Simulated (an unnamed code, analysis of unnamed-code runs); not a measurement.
# Migration in Be2C (Fm-3m): V_Be hop (3.1 Å), charge −1, part 4 of 4

Wanted: path and barrier of a jump of Be in Be2C (Fm-3m) at charge −1. The case: V_Be hop (3.1 Å), in a cell of 48 host atoms with 1 Be taken out.

unnamed code; plane-wave PAW DFT, PBE; nudged elastic band between two relaxed defect structures at fixed charge in a uniform background.

So far, barrier forward (eV): step 4 (nudged elastic band, charge −1) 2.90.

## (6) Band with another choice: stiff springs

Springs set the spacing of the images; the test is whether stiffer ones move the top.

This step: plane-wave PAW DFT, PBE; nudged elastic band between two relaxed defect structures at fixed charge in a uniform background.

qm1_M1.try1/input.yaml reads:

```yaml
crystal:
  lattice:
    - [-4.32839412, 4.32839412, 4.32839412]
    - [4.32839412, -4.32839412, 4.32839412]
    - [4.32839412, 4.32839412, -4.32839412]
  atoms:
    - { symbol: Be, position: [0.00493809, 0.00190646, 0.25709444] }
    - { symbol: Be, position: [0.00502896, 0.25480882, 0.0043117] }
    - { symbol: Be, position: [-0.0029169, 0.49966598, 0.74659289] }
    - { symbol: Be, position: [-0.00293077, 0.74461641, 0.50204001] }
    - { symbol: Be, position: [0.24988931, -0.00021389, 0.00184399] }
    - { symbol: Be, position: [0.24989209, 0.24685473, 0.74658939] }
    - { symbol: Be, position: [0.24989161, 0.74451985, 0.24916412] }
    - { symbol: Be, position: [0.50270711, -0.00256764, 0.75485937] }
    - { symbol: Be, position: [0.49484036, 0.24685502, 0.50204577] }
    - { symbol: Be, position: [0.49474776, 0.49966743, 0.2491704] }
    - { symbol: Be, position: [0.50269017, 0.7524737, -0.00060247] }
    - { symbol: Be, position: [0.74975431, -0.00047514, 0.501715] }
    - { symbol: Be, position: [0.75212495, 0.25470454, 0.25708319] }
    - { symbol: Be, position: [0.75002775, 0.49966104, 0.00185131] }
    - { symbol: Be, position: [0.74765242, 0.75246916, 0.75484674] }
    - { symbol: Be, position: [0.00016024, -0.00030144, 0.74870452] }
    - { symbol: Be, position: [0.01943002, 0.26921871, 0.49837299] }
    - { symbol: Be, position: [0.01606984, 0.49967355, 0.26482481] }
    - { symbol: Be, position: [-0.00036045, 0.74939761, -0.00156789] }
    - { symbol: Be, position: [0.24988869, -0.00412815, 0.49836823] }
    - { symbol: Be, position: [0.2498912, 0.26584658, 0.26481931] }
    - { symbol: Be, position: [0.2498924, 0.49967112, -0.00588959] }
    - { symbol: Be, position: [0.2498873, 0.73012103, 0.72881029] }
    - { symbol: Be, position: [0.50013935, -0.00035101, 0.24868467] }
    - { symbol: Be, position: [0.49962032, 0.24942609, -0.00156578] }
    - { symbol: Be, position: [0.48034079, 0.49967225, 0.72882552] }
    - { symbol: Be, position: [0.48369646, 0.73348129, 0.49863962] }
    - { symbol: Be, position: [0.75368158, 0.00345966, 0.00215909] }
    - { symbol: Be, position: [0.74991276, 0.24993333, 0.74869639] }
    - { symbol: Be, position: [0.74609323, 0.49966556, 0.49836464] }
    - { symbol: Be, position: [0.7498629, 0.7499099, 0.24867052] }
    - { symbol: C, position: [0.00181052, 0.00231612, 0.00327226] }
    - { symbol: C, position: [0.00088981, 0.25066664, 0.74910104] }
    - { symbol: C, position: [-0.01414695, 0.49966396, 0.50039001] }
    - { symbol: C, position: [0.00061547, 0.74773876, 0.25134908] }
    - { symbol: C, position: [0.24989038, -0.00297566, 0.74851869] }
    - { symbol: C, position: [0.24988861, 0.23563383, 0.50039369] }
    - { symbol: C, position: [0.24988933, 0.49966846, 0.23593445] }
    - { symbol: C, position: [0.24989087, 0.74866012, -0.00190294] }
    - { symbol: C, position: [0.49915872, -0.00298801, 0.50062228] }
    - { symbol: C, position: [0.49796514, 0.25038974, 0.25134451] }
    - { symbol: C, position: [0.49888945, 0.49966346, -0.00190277] }
    - { symbol: C, position: [0.51391562, 0.76369912, 0.76442579] }
    - { symbol: C, position: [0.75251402, 0.00229009, 0.2511493] }
    - { symbol: C, position: [0.75254323, 0.251588, 0.00326978] }
    - { symbol: C, position: [0.74726183, 0.49966028, 0.74852668] }
    - { symbol: C, position: [0.74723342, 0.74893449, 0.50061624] }
total_charge: -1
basis:
  ecutwfc: 420
  xc_grid: 2
hamiltonian:
  xc: pbe
kpoints:
  mp_grid: { grid: [1, 1, 1] }
magnetization:
  spin_polarized: true
  initial_magnetization: 1
  spin_locking: { lock_magnetization: hard }
scf:
  occupations: { method: fixed }
  max_iter: 80
output:
  forces: true
neb:
  images: 3
  f_tol: 0.03
  climbing: true
  initial_path: linear
  max_iterations: 30
  order_check: false
  spring: 10.0
  final_atoms:
    - { symbol: Be, position: [-0.0012709, -0.00422825, 0.2438438] }
    - { symbol: Be, position: [0.25155186, 0.50140267, 0.49666718] }
[... 4 atom lines left out ...]
    - { symbol: Be, position: [0.25154429, 0.74637195, 0.25212199] }
[... 2 atom lines left out ...]
    - { symbol: Be, position: [0.49649309, 0.50138788, 0.25211532] }
[... 6 atom lines left out ...]
    - { symbol: Be, position: [-0.00129948, 0.24858492, 0.49137079] }
    - { symbol: Be, position: [-0.00127153, 0.47907984, 0.22605646] }
[... 2 atom lines left out ...]
    - { symbol: Be, position: [0.22913861, 0.2485955, 0.22600423] }
[... 5 atom lines left out ...]
    - { symbol: Be, position: [0.5025012, 0.75239981, 0.49943688] }
[... 4 atom lines left out ...]
    - { symbol: C, position: [-0.00127267, -0.015446, -0.00235178] }
[... 1 atom line left out ...]
    - { symbol: C, position: [-0.00128048, 0.4975871, 0.49536636] }
[... 2 atom lines left out ...]
    - { symbol: C, position: [0.24771188, 0.24858592, 0.49535816] }
    - { symbol: C, position: [0.26275928, 0.51263378, 0.26167658] }
[... 6 atom lines left out ...]
    - { symbol: C, position: [0.73469736, 0.24859072, -0.00235897] }
[... 1 atom line left out ...]
    - { symbol: C, position: [0.75063587, 0.75125381, 0.50053026] }
```

On the command line:

```console
$ dft run input.yaml --threads 4 --pin off --max-ram 7536MiB --backend cpu --events-out ev --progress --plain --runs-dir out
```

Numbers of over 12 decimals in the logs are rounded to 6 here.

The log of the run:

```text
[...]
parallel-image band execution: 3 concurrent image workers
NEB image 0
Crystal: 47 atoms, lattice volume = 324.370 Å³
Basis set: ecut = 420 eV, 6363 PW (Γ), exchange–correlation on 108×108×108 points (8 copies of the dense FFT grid, shifted against one another)
Bands: 111, of which v1, the nominal top of the filled ones, is band 64 counted from 1 (63 counted from 0)
Symmetry: 1 space group operations
k-points: 1
[...]
Starting moments: Σ|m| = 1 μB on 47 of 47 sites
[...]
SCF iter   1: F=—  HF=-6901.421335 eV  |F-HF|=—  |Δ(HF+E_count)|=         —  Δρ=5.26e-2 (↑5.26e-2 ↓4.94e-2)  dr2=4.49e1  dr2_m=3.12e-2  M=1.000 μB ∫|m|=1.002 μB  β_m=0.30  ethr=3.10e-3  ⟨swp⟩=4.0  Hψ=858  notcnv=0  defer=88
[...]
SCF iter  10: F=-6887.411410 eV  HF=-6887.411410 eV  |F-HF|=2.73e-11  |Δ(HF+E_count)|=   6.02e-9  Δρ=2.81e-7 (↑2.71e-7 ↓2.81e-7)  dr2=6.74e-10  dr2_m=8.38e-11  M=1.000 μB ∫|m|=1.179 μB  ethr=7.72e-12  ⟨swp⟩=1.0  Hψ=492  notcnv=0
SCF 1 converged in 10 iterations: F = -6887.411410 eV  dr2 = 6.74e-10
[...]
NEB image 4
[...]
SCF 2 converged in 10 iterations: F = -6887.411400 eV  dr2 = 4.58e-10
[...]
NEB end point (image 0): max|allowed force component| = 1.549e-3 eV/Å (the criterion of neb.relax_end_points is 1.000e-2)
NEB end point (image 4): max|allowed force component| = 3.966e-3 eV/Å (the criterion of neb.relax_end_points is 1.000e-2)
NEB image 1
[...]
3    2.7438      1.493316                          6.044e-3    +1.0000      1.1687
      4    3.6680      0.000010                                 —    +1.0000      1.1809
  climbing-image geometry (image 2):
  cell:  # Å, volume = 324.3698 Å³
    - [-4.32839412, 4.32839412, 4.32839412]
    - [4.32839412, -4.32839412, 4.32839412]
    - [4.32839412, 4.32839412, -4.32839412]
  atoms:
    - { symbol: Be, position: [0.001284, -0.005694, 0.248490] }
    - { symbol: Be, position: [0.045640, 0.295463, 0.248867] }
    - { symbol: Be, position: [-0.001838, 0.496835, 0.742952] }
    - { symbol: Be, position: [-0.001427, 0.754064, 0.505509] }
    - { symbol: Be, position: [0.247288, -0.008456, -0.008306] }
    - { symbol: Be, position: [0.247009, 0.247988, 0.742952] }
    - { symbol: Be, position: [0.255235, 0.744947, 0.248493] }
    - { symbol: Be, position: [0.503766, 0.002395, 0.754083] }
[...]
- { symbol: Be, position: [0.757451, 0.007278, -0.005980] }
    - { symbol: Be, position: [0.774642, 0.254153, 0.770100] }
    - { symbol: Be, position: [0.750004, 0.502061, 0.498092] }
    - { symbol: Be, position: [0.748741, 0.751669, 0.248779] }
    - { symbol: C, position: [0.005937, -0.001983, 0.007710] }
    - { symbol: C, position: [0.002289, 0.252115, 0.734705] }
    - { symbol: C, position: [-0.010885, 0.496586, 0.489435] }
    - { symbol: C, position: [-2.3640694099935633e-5, 0.751801, 0.248667] }
    - { symbol: C, position: [0.252236, 0.002049, 0.748678] }
    - { symbol: C, position: [0.246760, 0.238940, 0.489434] }
    - { symbol: C, position: [0.253479, 0.503306, 0.248656] }
    - { symbol: C, position: [0.248236, 0.745187, -0.004340] }
[...]
- { symbol: C, position: [0.751571, 0.001397, 0.248690] }
    - { symbol: C, position: [0.748189, 0.255762, 0.007707] }
    - { symbol: C, position: [0.752223, 0.502063, 0.748678] }
    - { symbol: C, position: [0.748225, 0.750958, 0.501462] }
[key lines of the parts left out:]
SCF converged after 7 iterations
Magnetization: 1.0000 μB (64.0000 up, 63.0000 down)
Free energy (F): -6884.514852 eV
Fermi energy:    9.440540 (↑ 9.440540, ↓ 9.374880) eV
```

It took 2 min on 4 threads of Arm Neoverse V1, shared host; peak memory 1.1 GiB.

The change under test: stiff springs; step limits can differ too, as the input shows.

Images along the path:

```tsv
image	path (Å)	energy (eV)	Be2: x, y, z (Å)
0	0.000	0.0000	1.100, -1.062, 1.106
1	0.910	1.5360	1.585, -0.577, 0.689
2	1.819	2.8966	2.159, -0.004, 0.399
3	2.744	1.4933	2.741, 0.578, 0.699
4	3.668	0.0000	3.231, 1.068, 1.109
```

Numbers from this step:

- free energy: -6884.5149 eV
- total moment: 1 μB
- integral of the absolute spin density: 1.203 μB
- spin contamination: 0.001309
- barrier forward: 2.897 eV
- barrier backward: 2.897 eV
- end less start: 1.03e-5 eV
- hop length: 3.014 Å

Track of the atom that was set to move:

```tsv
image	x (Å)	y (Å)	z (Å)	nearest neighbour	distance (Å)
0	1.1	-1.062	1.106	C	1.805
1	1.585	-0.577	0.689	C	1.702
2	2.159	-0.004	0.399	C	1.8
3	2.741	0.578	0.699	C	1.702
4	3.231	1.068	1.109	C	1.82
```

This gives 2.897 eV against the band's 2.897 eV, in 10 iterations against 10.

## (7) Summary of results

| Property | Result |
| --- | --- |
| barrier forward | 2.90 eV |
| barrier backward | 2.90 eV |
| end less start | 0.00 eV |
| hop length | 3.01 Å |
| band iterations, as the log counts them | 10 |

What this shows: The top of the band lies 2.90 eV above the start and 2.90 eV above the end, which are alike in energy and neighbours. With an assumed prefactor of 1e13 per second it gives one hop a second along this one path at about 1120 K; whether such hops link up through the crystal wasn't checked. The order of the top as a saddle was not checked for all atoms, so a bent path could be lower. No image-charge correction is applied; it largely cancels along a path if the charge stays localised alike. Limits: sampling at the zone centre alone can move energies of charged and open-shell states by tenths of an eV or more in cells of this size; periodic copies of the defect are only 7.5 Å apart; PBE makes the gap too small and tends to spread out bound carriers.

[Logs are printed without paths, hosts, clocks, repeated set-up lines and the standing remarks that a program may print on its own settings, such as how far it seeks lower states.]

[Hosts, paths, dates, database ids (printed as entryN), source tags and the programs' standing remarks are cut or masked in the printed files.]
